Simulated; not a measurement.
# Optical spectrum of LaYCl2 (model structure), level by level

Settings are changed, step by step, from a base run on LaYCl2 (model structure). The structure is a model built here, which may or may not match a known phase.

Calculated with an electronic-structure code; DFT, PBE, plane-wave PAW, default files, scalar-relativistic, independent-particle optical response without local fields.

**1. Starting point**

The cell holds 4 atoms: 1 La, 1 Y and 2 Cl. Cell: a = 3.851 Å, b = 3.851 Å, c = 36.420 Å, α = 90.0°, β = 90.0°, γ = 60.0°. The Y of the upper face replaced by La in a single layer of YCl. Vacuum lies along c. The height across the vacuum is the one that the program set for its solve, not the one typed.

**2. Relaxation**

Spectra hang on bond lengths, so the cell is first brought to its minimum.

This step: DFT, PBE, plane-wave PAW, default files, scalar-relativistic, relaxation.

input.yaml

```yaml
crystal:
  lattice:
    - [3.85060512, 0.0, 0.0]
    - [1.92530256, 3.33472185, 0.0]
    - [0.0, 0.0, 22.149085]
  atoms:
    - { symbol: La, position: [0.33333333, 0.33333333, 0.56397192] }
    - { symbol: "Y", position: [0.66666667, 0.66666667, 0.43602808] }
    - { symbol: Cl, position: [0.0, 0.0, 0.35755208] }
    - { symbol: Cl, position: [0.0, 0.0, 0.64244792] }
  periodic: [true, true, false]
kpoints:
  mp_grid: { grid: [8, 8, 1] }
scf:
  occupations: { method: fermi_dirac, width: 0.05 }
hamiltonian:
  xc: pbe
  pseudopotentials: { kind: paw }
output:
  forces: true
  stress: true
relax:
  f_tol: 0.02
  max_steps: 50
  cell: {}
```

The run is started by

```bash
> dft run input.yaml --threads 4 --pin off --max-ram 8192MiB --backend cpu --events-out ev --progress --plain --runs-dir out
```

Numbers of over 12 decimals in the logs are rounded to 6 here.

Log:

```text
[...]
cell:  # Å, volume = 470.8181 Å³
    - [3.863573, 0, 0]
    - [1.931786, 3.345952, 0]
    - [0, 0, 36.420364]
  atoms:
    - { symbol: La, position: [0.333333, 0.333333, 0.344279] }
    - { symbol: Y, position: [0.666667, 0.666667, 0.261514] }
    - { symbol: Cl, position: [-3.000475996197973e-18, 0, 0.214588] }
    - { symbol: Cl, position: [5.475870959477886e-18, 0, 0.395920] }
[key lines of the parts left out:]
SCF converged after 8 iterations
Free energy (F): -12263.485580 eV
Fermi energy:    -4.658166 eV
P = ½ c Tr σ = 0.0231 N/m
```

Elapsed: 16 s, on 4 threads of Arm Neoverse V2, shared host; peak memory 0.73 GiB.

With the open boundary the program solves in a cell lengthened to 36.4 Å along the normal; volumes below are of that cell.

The steps of the relaxation:

```tsv
step	energy less that of the first step (eV)	largest force component (eV/Å)	volume (Å³)
1	0.0000	0.8889	467.66
2	-0.0961	0.3867	473.19
3	-0.1082	0.0966	471.01
4	-0.1089	0.0047	470.35
5	-0.1090	0.0016	470.82
6*	-0.1090	0.0016	470.82
```

Relaxation steps marked * repeat the geometry before them on a plane-wave basis chosen anew for their cell, so energy and pressure can jump there.

The run keeps the 6 symmetry operations that it works with, so distortions that break them were not tested.

```tsv
cell as run	before	after	change
a (Å)	3.851	3.864	+0.3 %
b (Å)	3.851	3.864	+0.3 %
```

The atoms that moved most (Å, along periodic axes as changes of fractional coordinates times the final cell, across vacuum about the mean position):

```tsv
atom	dx	dy	dz	length
Cl4	0.000	0.000	0.190	0.190
Y2	0.000	0.000	-0.133	0.133
Cl3	0.000	0.000	-0.104	0.104
La1	0.000	0.000	0.047	0.047
```

Final coordinates:

```cif
data_structure
_symmetry_space_group_name_H-M 'P 1'
_symmetry_Int_Tables_number 1
_cell_length_a 3.8636
_cell_length_b 3.8636
_cell_length_c 36.4204
_cell_angle_alpha 90.000
_cell_angle_beta 90.000
_cell_angle_gamma 60.000
_cell_volume 470.82
loop_
_atom_site_label
_atom_site_type_symbol
_atom_site_fract_x
_atom_site_fract_y
_atom_site_fract_z
_atom_site_occupancy
La1 La 0.33333 0.33333 0.34428 1
Y2 Y 0.66667 0.66667 0.26151 1
Cl3 Cl 0.00000 0.00000 0.21459 1
Cl4 Cl 0.00000 0.00000 0.39592 1
```

The relaxation ends with a largest force component of 0.0016 eV/Å.

**3. Spectrum**

With the density converged, the vertical transitions are summed over the zone.

This step: DFT, PBE, plane-wave PAW, default files, scalar-relativistic, independent-particle optical response without local fields.

input.yaml

```yaml
crystal:
  lattice:
    - [3.8635729302, 0.0, 0.0]
    - [1.9317864651, 3.3459523069, 0.0]
    - [0.0, 0.0, 36.4203643526]
  atoms:
    - { symbol: La, position: [0.3333333333, 0.3333333333, 0.3442793952] }
    - { symbol: "Y", position: [0.6666666667, 0.6666666667, 0.2615143923] }
    - { symbol: Cl, position: [0.0, 0.0, 0.2145883365] }
    - { symbol: Cl, position: [0.0, 0.0, 0.3959200957] }
  periodic: [true, true, false]
kpoints:
  mp_grid: { grid: [11, 11, 1] }
scf:
  occupations: { method: fermi_dirac, width: 0.05 }
hamiltonian:
  xc: pbe
  pseudopotentials: { kind: paw }
output:
  optics:
    e_range: [0, 10]
    de: 0.05
    sigma: 0.05
    drude_damping: 0.05
    nscf_kmesh: { grid: [18, 18, 1] }
    bands: { spectra_wanted_up_to: 10 }
```

Log:

```text
[...]
Crystal: 4 atoms, lattice volume = 470.818 Å³
Basis set: ecut = 420 eV, 9253 PW (Γ)
Bands: 22, of which v1, the nominal top of the filled ones, is band 18 counted from 1 (17 counted from 0)
[...]
k-points: 16 of 121 (time reversal used)
[...]
SCF 1 converged in 14 iterations: F = -12263.485424 eV  dr2 = 5.78e-12
[...]
SCF converged after 14 iterations
Free energy (F): -12263.485424 eV
[...]
Fermi energy:    -4.656848 eV
[...]
(head of the table of spectra)
# intraband_term = drude
# n_periodic_directions = 2
# eps1_interband_at_0(xx yy zz xy xz yz) = 64.857753 64.857753 5.770655 0.000000 0.000000 -0.000000
# eps1_interband_at_0_completed(xx yy zz) = 64.870549 64.870549 5.783102
# k_sum = mesh_cells
# eps2_relative_error = 0.0012
# drude_weight_relative_error = 0.0090
# eps1_interband_at_0_relative_error = 0.0043
# f_sum_interband_n_eff(xx yy zz) = 29.225367 29.225367 29.434032
# f_sum_interband_n_eff_momentum_only(xx yy zz) = 33.294764 33.294764 33.555042
# fermi_ev = -4.656568
# fermi_mp_grid = 18 18 1
# fermi_mp_shift = 0 0 0
# occupation_method = fermi_dirac
# smearing_width_ev = 5e-2
# drude_damping_ev = 5e-2
# drude_plasma_energy_squared_ev2(xx yy zz xy xz yz) = 0.441819 0.441819 0.000000 0.000000 0.000000 0.000000
# drude_plasma_energy_ev(xx yy zz) = 0.664694 0.664694 0.000000
# f_sum_intraband_n_eff(xx yy zz) = 0.150863 0.150863 0.000000
# f_sum_n_eff(xx yy zz) = 29.376230 29.376230 29.434032 of n_electrons = 36.000000
```

The job ended after 2.3 min (4 threads; peak memory 2.2 GiB).

This step gave:

| Item | Value |
| --- | --- |
| strongest absorbance peak | 8.841 eV |
| peak absorbance | 14.53 % |
| bands summed | 73 |
| spectra valid up to | 14.09 eV |
| program's estimate of the k-sum error in Im epsilon | 0.12 % |
| electrons in the f-sum | 29.38 |

The absorbance of the free sheet, E ∥ x or y has structure finer than the step of the table below, so its rows give means over 0.25 eV, whole bins alone (the curve runs from 0.3 to 10 eV). Peaks (eV: height): 3.000: 13.0, 3.250: 11.2, 4.900: 13.0, 5.200: 11.7, 5.450: 12.4, 5.700: 13.7, 8.850: 14.5.

The absorbance of the free sheet, E ∥ x or y by photon energy; means over each step:

```tsv
photon energy (eV)	absorbance of the free sheet, E ∥ x or y (%)
0.50	6.15
0.75	1.69
1.00	1.13
1.25	3.39
1.50	6.53
1.75	4.26
2.00	4.13
2.25	3.09
2.50	7.06
2.75	7.77
3.00	10.6
3.25	9.35
3.50	4.27
3.75	4.25
4.00	3.71
4.25	4.79
4.50	8.22
4.75	9.80
5.00	10.5
5.25	9.87
5.50	10.8
5.75	11.3
6.00	8.60
6.25	7.24
6.50	7.02
6.75	6.82
7.00	7.60
7.25	8.07
7.50	8.35
7.75	9.86
8.00	9.98
8.25	10.9
8.50	10.3
8.75	13.1
9.00	11.3
9.25	9.06
9.50	8.81
9.75	7.15
```

**4. Line width, 0.03 eV**

The broadening is typed; it stands in for lifetimes and for the finite mesh, and it sets peak heights.

Edit input.yaml of step 3 so:

```diff
@@ -22,3 +22,3 @@
     de: 0.05
-    sigma: 0.05
+    sigma: 0.03
     drude_damping: 0.05
```

Log:

```text
[...]
Crystal: 4 atoms, lattice volume = 470.818 Å³
Basis set: ecut = 420 eV, 9253 PW (Γ)
Bands: 22, of which v1, the nominal top of the filled ones, is band 18 counted from 1 (17 counted from 0)
[...]
k-points: 16 of 121 (time reversal used)
[...]
SCF 1 converged in 14 iterations: F = -12263.485424 eV  dr2 = 5.78e-12
[...]
SCF converged after 14 iterations
Free energy (F): -12263.485424 eV
[...]
Fermi energy:    -4.656848 eV
[...]
(head of the table of spectra)
# intraband_term = drude
# n_periodic_directions = 2
[...]
# eps1_interband_at_0_completed(xx yy zz) = 69.938354 69.938354 5.695935
# k_sum = mesh_cells
# eps2_relative_error = 0.0022
# drude_weight_relative_error = 0.0090
# eps1_interband_at_0_relative_error = 0.0048
# f_sum_interband_n_eff(xx yy zz) = 29.225367 29.225367 29.434032
# f_sum_interband_n_eff_momentum_only(xx yy zz) = 33.294764 33.294764 33.555042
# fermi_ev = -4.656568
# fermi_mp_grid = 18 18 1
# fermi_mp_shift = 0 0 0
# occupation_method = fermi_dirac
# smearing_width_ev = 5e-2
# drude_damping_ev = 5e-2
[...]
# drude_plasma_energy_ev(xx yy zz) = 0.664694 0.664694 0.000000
# f_sum_intraband_n_eff(xx yy zz) = 0.150863 0.150863 0.000000
# f_sum_n_eff(xx yy zz) = 29.376230 29.376230 29.434032 of n_electrons = 36.000000
```

Elapsed: 2.3 min, on 4 threads; peak memory 2.2 GiB; 8.9 min of CPU time.

This step gave:

| Property | Result |
| --- | --- |
| strongest absorbance peak | 8.843 eV |
| peak absorbance | 14.72 % |
| spectra valid up to | 14.15 eV |
| program's estimate of the k-sum error in Im epsilon | 0.22 % |

The absorbance of the free sheet has structure finer than the step of the table below, so its rows give means over 0.25 eV, whole bins alone (the curve runs from 0.3 to 10 eV). Peaks (eV: height): base run 3.000: 13.0, 3.250: 11.2, 4.900: 13.0, 5.200: 11.7, 5.450: 12.4, 5.700: 13.7, 8.850: 14.5; line width, 0.03 eV 3.000: 13.8, 3.300: 12.0, 4.900: 13.8, 5.200: 13.1, 5.450: 13.4, 5.700: 14.4, 8.850: 14.7.

The runs together. Table of absorbance of the free sheet by photon energy; means over each step:

```tsv
photon energy (eV)	base run (%)	line width, 0.03 eV (%)
0.50	6.15	6.16
0.75	1.69	1.65
1.00	1.13	1.10
1.25	3.39	3.40
1.50	6.53	6.62
1.75	4.26	4.12
2.00	4.13	4.14
2.25	3.09	3.02
2.50	7.06	7.12
2.75	7.77	7.67
3.00	10.6	10.7
3.25	9.35	9.38
3.50	4.27	4.18
3.75	4.25	4.27
4.00	3.71	3.69
4.25	4.79	4.78
4.50	8.22	8.24
4.75	9.80	9.71
5.00	10.5	10.5
5.25	9.87	9.85
5.50	10.8	10.8
5.75	11.3	11.3
6.00	8.60	8.60
6.25	7.24	7.22
6.50	7.02	7.00
6.75	6.82	6.84
7.00	7.60	7.61
7.25	8.07	8.05
7.50	8.35	8.32
7.75	9.86	9.91
8.00	9.98	9.95
8.25	10.9	10.9
8.50	10.3	10.2
8.75	13.1	13.2
9.00	11.3	11.3
9.25	9.06	9.05
9.50	8.81	8.81
9.75	7.15	7.14
```

The strongest peak stays at 8.84 eV, at about the same cost.

**5. Functional PBEsol**

The cell stays as it is, so only the potential changes with the functional.

This step: DFT, PBEsol, plane-wave PAW, default files, scalar-relativistic, independent-particle optical response without local fields.

Edit input.yaml of step 4 so:

```diff
@@ -16,3 +16,3 @@
 hamiltonian:
-  xc: pbe
+  xc: pbesol
   pseudopotentials: { kind: paw }
@@ -22,3 +22,3 @@
     de: 0.05
-    sigma: 0.03
+    sigma: 0.05
     drude_damping: 0.05
```

Log:

```text
[...]
Crystal: 4 atoms, lattice volume = 470.818 Å³
Basis set: ecut = 420 eV, 9253 PW (Γ)
Bands: 22, of which v1, the nominal top of the filled ones, is band 18 counted from 1 (17 counted from 0)
[...]
k-points: 16 of 121 (time reversal used)
[...]
SCF 1 converged in 14 iterations: F = -12083.598497 eV  dr2 = 3.89e-12
[...]
SCF converged after 14 iterations
Free energy (F): -12083.598497 eV
[...]
Fermi energy:    -4.685078 eV
[...]
(head of the table of spectra)
# intraband_term = drude
# n_periodic_directions = 2
[...]
# eps1_interband_at_0_completed(xx yy zz) = 65.928134 65.928134 5.887279
# k_sum = mesh_cells
# eps2_relative_error = 0.0012
# drude_weight_relative_error = 0.0089
# eps1_interband_at_0_relative_error = 0.0044
# f_sum_interband_n_eff(xx yy zz) = 29.241101 29.241101 29.467773
# f_sum_interband_n_eff_momentum_only(xx yy zz) = 33.338017 33.338017 33.622704
# fermi_ev = -4.684862
# fermi_mp_grid = 18 18 1
# fermi_mp_shift = 0 0 0
# occupation_method = fermi_dirac
# smearing_width_ev = 5e-2
# drude_damping_ev = 5e-2
[...]
# drude_plasma_energy_ev(xx yy zz) = 0.670064 0.670064 0.000000
# f_sum_intraband_n_eff(xx yy zz) = 0.153310 0.153310 0.000000
# f_sum_n_eff(xx yy zz) = 29.394411 29.394411 29.467773 of n_electrons = 36.000000
```

The job ended after 2.3 min (4 threads; peak memory 2.2 GiB).

This step gave:

```
strongest absorbance peak                           : 8.826 eV
peak absorbance                                     : 14.43 %
spectra valid up to                                 : 14.10 eV
program's estimate of the k-sum error in Im epsilon : 0.12 %
electrons in the f-sum                              : 29.39
```

The absorbance of the free sheet has structure finer than the step of the table below, so its rows give means over 0.5 eV, whole bins alone (the curve runs from 0.3 to 10 eV). Peaks (eV: height): base run 3.00: 13.0, 3.25: 11.2, 4.90: 13.0, 5.20: 11.7, 5.45: 12.4, 5.70: 13.7, 8.85: 14.5; functional PBEsol 3.00: 12.7, 3.25: 11.3, 4.90: 13.3, 5.20: 12.3, 5.45: 12.4, 5.65: 13.7, 8.85: 14.2.

The runs together. Table of absorbance of the free sheet by photon energy; means over each step:

```tsv
photon energy (eV)	base run (%)	functional PBEsol (%)
1.0	1.67	1.79
1.5	5.46	5.52
2.0	3.85	3.87
2.5	6.19	6.18
3.0	9.48	9.56
3.5	5.52	5.56
4.0	3.94	3.95
4.5	7.82	8.15
5.0	10.4	10.8
5.5	10.9	11.2
6.0	8.55	8.35
6.5	7.10	7.16
7.0	7.41	7.74
7.5	8.66	9.13
8.0	10.4	10.6
8.5	10.9	11.2
9.0	11.3	11.1
9.5	8.57	8.54
```

The strongest peak hardly moves (8.841 to 8.826 eV), at about the same cost.

**6. Runs side by side**

Times are for 4 threads of Arm Neoverse V2, shared host. The series side by side:

```tsv
no.	run	strongest absorbance peak (eV)	time	memory (GiB)
1	spectrum	8.841	2.3 min	2.2
2	line width, 0.03 eV	8.843	2.3 min	2.2
3	functional PBEsol	8.826	2.3 min	2.2
```

**7. Outcome**

```yaml
strongest_absorbance_peak: 8.84 eV
peak_absorbance: 14.5 %
```

In the base run the highest peak of the absorbance, the carriers’ rise at the lowest energies apart, is 14.5 % of normally incident light, at 8.84 eV (E ∥ x, up to 10 eV). The carriers' damping of 0.05 eV is typed, not computed; it shapes the response at the lowest energies. Spin-orbit coupling is left out although heavy atoms are present. In the base run the cell is 36.4 Å high, and the in-plane polarisability is (ε − 1) times that height over 4π; a run in another cell uses its own height. Bands touch or overlap by little at this level, so the carriers are few and their weight hangs on smearing, mesh and functional. The Fermi-Dirac width of 0.05 eV acts as an electron temperature of 580 K in the carriers' term.

[Logs are printed without paths, hosts, clocks, repeated set-up lines and the standing remarks that a program may print on its own settings, such as how far it seeks lower states.]

[Hosts, paths, dates, database ids (printed as entryN), source tags and the programs' standing remarks are cut or masked in the printed files.]
